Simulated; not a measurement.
# CdSe (P6_3mc): V_Cd, q = +1, part 2 of 2

How does the lattice of CdSe (P6_3mc) respond to V_Cd at charge +1, and which states lie at the filling edge? The model is a cell of 72 host atoms with 1 Cd taken out.

Plane-wave PAW DFT, r2SCAN; relaxation and single points of a defect supercell at fixed charge in a uniform background.

So far: Starting point; Relaxing the atoms, r2SCAN.

## Step 3: Single point on the relaxed structure

Level of this step: plane-wave PAW DFT, r2SCAN; single point of a charged defect supercell on the structure relaxed with r2SCAN; PAW set soft_1.

The relaxed structure is kept and the sampling changed to a 2×2×2 shifted mesh. This run also reports how far each state near the gap is spread, and the spin density at the nuclei.

The sampling is now a 2×2×2 shifted mesh.

qp1_M1.point/input.yaml reads:

```yaml
crystal:
  checkpoint: "../qp1_M1.relax.run"
  host: checkpoint
total_charge: 1
basis:
  ecutwfc: 500
  xc_grid: 2
hamiltonian:
  xc: r2scan
  pseudopotentials: { kind: paw, paw: { folder: soft_1 } }
kpoints:
  mp_grid: { grid: [2, 2, 2], shift: [0.5, 0.5, 0.5] }
magnetization:
  spin_polarized: true
  initial_magnetization: 1
  spin_locking: { lock_magnetization: hard }
scf:
  occupations: { method: fermi_dirac, width: 0.01 }
  max_iter: 100
output:
  forces: true
  eigenvalues: true
  charged_corrections:
    epsilon: [8.02, 8.02, 8.09]
    static_epsilon: [11.43, 11.43, 12.09]
    defect_position: [0.444444, 0.555556, 0.500029]
  eigenstates: { localisation: true }
  populations: true
  efg: {}
checkpoint:
  read: "../qp1_M1.relax.run"
  write: "../qp1_M1.point.run"
  compress: false
  write_wavefunctions: false
  write_every: 100000
```

Command:

```console
$ dft run input.yaml --threads 6 --pin off --max-ram 37683MiB --backend cuda --events-out ev --progress --plain --runs-dir out
```

Numbers of over 12 decimals in the logs are rounded to 6 here.

The log of the run:

```text
[...]
crystal.checkpoint: the structure is that of <dir>, a `relax` run, at its step 6: its result, under r2scan at a charge of 1 e; 71 atoms read, 0 with a starting moment; crystal.structure_sha256 for this input is
Cd: output.efg is read without spin–orbit coupling, which moves field gradients at and beside such atoms by some per cent and up to a factor of two; PAW files take it under magnetization.noncollinear and magnetization.spin_orbit
[...]
concurrent solve slots: 4 of 6 are kept, ahead of what memory takes: no pass of the eigensolver takes more rounds on 4
[...]
GPU FFT provider: cuFFT
GPU libraries: cuBLAS 13.8.2, cuFFT 12.4.0, cuSOLVER 12.3.4
Crystal: 71 atoms, lattice volume = 2079.577 Å³
Basis set: ecut = 500 eV, 52785 PW (Γ), exchange–correlation on 192×192×216 points (8 copies of the dense FFT grid, shifted against one another)
Bands: 766, of which v1, the nominal top of the filled ones, is band 638 counted from 1 (637 counted from 0)
Symmetry: 1 space group operations
[...]
k-points: 4 of 8 (time reversal used)
[...]
Stability of the state it starts from, as read at its close in the collinear treatment: not read, because the mixer in use, unlike msr1, does not test its closes by its own steps (another_mixer); its run was given moments
Starting moments: Σ|m| = 1 μB on 71 of 71 sites; this step starts from the density that it was given
[...]
GPU buffer pool allocated for 995328 grid points (all kernels)
[...]
SCF iter  15: F=-486658.934176 eV  HF=-486658.934176 eV  |F-HF|=1.86e-8  |Δ(HF+E_count)|=   4.89e-9  Δρ=4.78e-7 (↑4.53e-7 ↓4.78e-7)  dr2=1.45e-8  dr2_τ=7.78e-11  dr2_m=3.88e-10  M=1.000 μB ∫|m|=1.397 μB  ethr=4.81e-12  ⟨swp⟩=3.0  Hψ=14202  notcnv=0
SCF 1 converged in 15 iterations: F = -486658.934176 eV  dr2 = 1.45e-8
[...]
this state was not tested for a lower state beside it, because the mixer in use, unlike msr1, does not test its closes by its own steps (another_mixer; see scf.mixing.algorithm and scf.lower_state_search)
SCF converged after 15 iterations
Magnetization: 1.0000 μB (638.0000 up, 637.0000 down)
Absolute magnetization: 1.3841 μB (∫|ρ↑−ρ↓|, with the PAW one-centre terms)
[...]
Per-site moments (μB) at R_I (Å): [(4.246173830579871e-5, 1.096399), (-0.000318307, 1.097090), (0.0022, 1.096198), [... 68 left out ...]
Free energy (F): -486658.934176 eV
[...]
Internal energy: -486658.930443 eV  (E = F + TS)
E sigma→0 (E₀):  -486658.932310 eV
Entropy (-TS):   -0.003732 eV (-0.053 meV/atom)
Fermi energy:    6.238868 (↑ 6.238868, ↓ 6.264656) eV
[...]
--- Forces (eV/Å), atoms counted from 1 ---
  atom   1  Cd     0.02805564     0.01224352    -0.01283116
  atom   2  Cd    -0.00537838     0.00787417     0.00392919
  [... 2 atoms left out ...]
  atom   5  Cd     0.07101292    -0.06420530     0.06072042
  [... 4 atoms left out ...]
  atom  10  Cd    -0.01093393     0.04539532    -0.03130160
  [... 1 atom left out ...]
  atom  12  Se    -0.04240701    -0.00166925    -0.00556495
  [... 1 atom left out ...]
  atom  14  Cd     0.02737400     0.07512211     0.01255601
  [... 21 atoms left out ...]
  atom  36  Se    -0.01635336    -0.00040419    -0.00955827
  [... 1 atom left out ...]
  atom  38  Se     0.02924544    -0.04827736     0.00483479
  [... 2 atoms left out ...]
  atom  41  Cd    -0.04527994     0.02968911     0.05067505
  [... 1 atom left out ...]
  atom  43  Se    -0.01982304     0.02606500    -0.04255555
  [... 1 atom left out ...]
  atom  45  Cd    -0.06676825    -0.02054051     0.00870201
  [... 22 atoms left out ...]
  atom  68  Cd     0.07298971    -0.04288908     0.03260617
  [... 3 atoms left out ...]
  max |Σ_I F_I| component: 9.93e-3 eV/Å
--- PAW observables at the nuclei: V_zz in 10²¹ V/m², potentials from the cell's mean, atoms counted from 1 ---
  [... 8 lines on atoms farther from the defect left out ...]
  atom   5  Cd V_zz =    -4.401812   η = 0.1138   by run symmetry: allowed
            electrostatic potential = -7703.861972 V   contact ρ = 1092716.988033 e/Å³   contact ρ_s (e/Å³): all electrons -0.268064, valence -0.256112
  [... 8 lines on atoms farther from the defect left out ...]
  atom  10  Cd V_zz =    -4.344139   η = 0.1337   by run symmetry: allowed
[...]
atom  12  Se V_zz =    +1.524509   η = 0.8841   by run symmetry: allowed
[...]
atom  14  Cd V_zz =    +2.253148   η = 0.8581   by run symmetry: allowed
[...]
atom  36  Se V_zz =    +3.235452   η = 0.5818   by run symmetry: allowed
[...]
atom  38  Se V_zz =    +4.973209   η = 0.3479   by run symmetry: allowed
[...]
atom  41  Cd V_zz =    -3.177465   η = 0.6447   by run symmetry: allowed
[...]
atom  43  Se V_zz =    +1.794707   η = 0.2118   by run symmetry: allowed
[...]
atom  45  Cd V_zz =    -2.409279   η = 0.7700   by run symmetry: allowed
[...]
atom  68  Cd V_zz =    -3.914015   η = 0.0957   by run symmetry: allowed
[...]
F Makov-Payne    = n/a  (the rows are of the electrons' constant alone; dft place-levels tells what screens the charge)
[...]
--- Band table (eV; the first three rows and the last of 8) ---
[...]
[... further k-points left out ...]
--- Löwdin populations: 71 sites ---
  site symbol       q [e]    m [muB]
     0     Cd     18.7322    -0.0002
     1     Cd     18.7334    -0.0002
  [... 2 atoms left out ...]
     4     Cd     18.7382    -0.0007
  [... 4 atoms left out ...]
     9     Cd     18.7392    -0.0002
  [... 1 atom left out ...]
    11     Se     16.8803     0.1227
  [... 1 atom left out ...]
    13     Cd     18.7339    -0.0005
  [... 21 atoms left out ...]
    35     Se     16.8593     0.2628
  [... 1 atom left out ...]
    37     Se     16.8409     0.2877
  [... 2 atoms left out ...]
    40     Cd     18.7372    -0.0003
  [... 1 atom left out ...]
    42     Se     16.8726     0.1583
  [... 1 atom left out ...]
    44     Cd     18.7336    -0.0005
  [... 22 atoms left out ...]
    67     Cd     18.7363    -0.0008
  [... 3 atoms left out ...]
  spilling = 0.004833 (of n_electrons = 1275.000000)
```

Elapsed: 73 s, on 1 × NVIDIA H100 80GB HBM3 with 6 threads of AMD EPYC 7R13 (Zen 3), shared host; peak memory 8.6 GiB.

In the SCF lines HF is the Harris–Foulkes energy and dr2 the Hartree energy of the density residual, in eV; the loop may stop once dr2 is under the threshold and the program's other checks hold. Hψ counts applications of the Hamiltonian.

Under r2SCAN at a 2×2×2 shifted mesh the largest force component on this structure is 0.10 eV/Å.

From eigenstates.tsv, first k-point; energies on the run's zero. The participation number counts the atoms that a state is spread over, of 71; bands count from 0.

```tsv
spin	band	energy (eV)	occupation	participation	largest share on	share
down	631	5.875	1.00	37.3	Se43	0.06
down	632	5.977	1.00	40.7	Se15	0.05
down	633	6.001	1.00	44.5	Se39	0.05
down	634	6.053	1.00	39.8	Se43	0.07
down	635	6.103	1.00	42.0	Se36	0.05
down	636	6.139	1.00	27.4	Se12	0.13
down	637	6.322	0.00	9.1	Se38	0.30
down	638	6.367	0.00	9.1	Se36	0.29
down	639	8.768	0.00	70.3	Cd17	0.02
down	640	9.305	0.00	59.5	Cd61	0.03
down	641	9.366	0.00	58.1	Cd33	0.04
up	633	5.978	1.00	48.1	Se31	0.04
up	634	6.005	1.00	42.9	Se12	0.05
up	635	6.031	1.00	42.0	Se43	0.06
up	636	6.048	1.00	33.0	Se12	0.10
up	637	6.165	1.00	43.4	Se38	0.06
up	638	6.218	0.89	41.8	Se36	0.07
up	639	8.758	0.00	70.4	Cd64	0.02
up	640	9.295	0.00	59.5	Cd61	0.03
up	641	9.352	0.00	58.1	Cd33	0.04
up	642	9.588	0.00	67.8	Cd2	0.02
up	643	9.756	0.00	62.7	Cd25	0.03
```

Löwdin populations of the atoms near the centre, and their excess over far atoms of the same element, which can also hold differences between inequivalent host sites (the log counts sites from 0):

```tsv
atom	distance from the centre (Å)	electrons	excess
Se12	2.44	16.880	-0.173
Se43	2.46	16.873	-0.180
Se38	2.52	16.841	-0.212
Se36	2.55	16.859	-0.194
Cd41	4.21	18.737	0.005
Cd10	4.22	18.739	0.007
Cd14	4.24	18.734	0.002
Cd5	4.25	18.738	0.006
```

The largest moments in the atoms' spheres: Se38 0.18, Se36 0.16, Se43 0.10, Se12 0.08, Se28 0.03, Se59 0.03 μB.

Isotropic hyperfine couplings from the contact spin densities (Fermi contact term with core polarisation, no dipolar part), the largest:

```tsv
atom	isotope	distance from the centre (Å)	contact spin density (e/Å³)	A (MHz)
Se38	77Se	2.52	0.871	110.6
Se36	77Se	2.55	0.687	87.2
Cd29	111Cd	4.28	-0.487	68.7
Cd60	111Cd	4.28	-0.474	66.9
Cd34	111Cd	4.27	-0.452	63.8
Se43	77Se	2.46	0.496	62.9
Cd37	111Cd	4.27	-0.412	58.1
Cd45	111Cd	4.26	-0.408	57.6
Cd14	111Cd	4.24	-0.401	56.6
Cd44	111Cd	4.28	-0.361	51.0
```

From the caveats of place-levels on the r2SCAN run of this state at a 2×2×2 shifted mesh, each cut to its opening words:

- charge +1 (1 μB): a band-filling correction moves a carrier to the host's band edge, which changes its energy by -0.149 eV
- charge +1 (1 μB): flagged: stability check not made

## Step 4: Outcome

| Property | Result |
| --- | --- |
| charge | +1 |
| total moment | 1.00 μB, locked in the input |
| energy gained in the first finished relaxation of this state as set up | 0.65 eV, from the randomly displaced start |
| largest displacement from the ideal sites | 0.22 Å |
| atoms nearest to the centre | Se 2.44, Se 2.46, Se 2.52, Se 2.55, Cd 4.21, Cd 4.22, Cd 4.24, Cd 4.25, Cd 4.26, Cd 4.27, Cd 4.27, Cd 4.27 Å |
| states at the filling edge | filled in part |
| largest moment in an atom's sphere | 0.18 μB on Se38; 1 other comes within a tenth of that |

What this shows: At charge +1 the cell relaxes by 0.65 eV from its start (a figure that depends in part on that start) in its first finished relaxation; after the last one (r2SCAN) atoms stand up to 0.22 Å from the ideal sites. place-levels (r2SCAN) holds charge +1 at 1 μB (lowest) and 3 μB (0.07 eV over the lowest), and puts (+1/0) at 0.00 eV (with band filling) above the valence top, with a gap of 1.10 eV. The energy fell by 0.652 eV from the randomly displaced start; against the sites as typed, Se12 ends farthest off, by 0.22 Å. Against a neutral run at the same places, place-levels reads the difference in charge as narrow (2.25 Å where it is widest against the cell, wide from 2.45 Å); the carrier so read can be that of either run. Under r2SCAN at a 2×2×2 shifted mesh, some levels at the filling edge are filled in part, under a smearing of 0.01 eV. Under r2SCAN at a 2×2×2 shifted mesh, the place-levels run that reads this state adds a band-filling term of -0.15 eV, which it does where it finds carriers beyond a band edge of the host. Limits: r2SCAN makes the gap too small and tends to spread out bound carriers; spin–orbit coupling, which can matter with heavy atoms, is left out.

[Logs are printed without paths, hosts, clocks, repeated set-up lines and the standing remarks that a program may print on its own settings, such as how far it seeks lower states.]

[Hosts, paths, dates, database ids (printed as entryN), source tags and the programs' standing remarks are cut or masked in the printed files.]

[A defect's name tells the site on which it was built; relaxed atoms can leave that site.]

[For some hosts the program warned that the k-mesh of the response run may be too coarse for force constants and the static dielectric constant; such warnings are not shown here.]
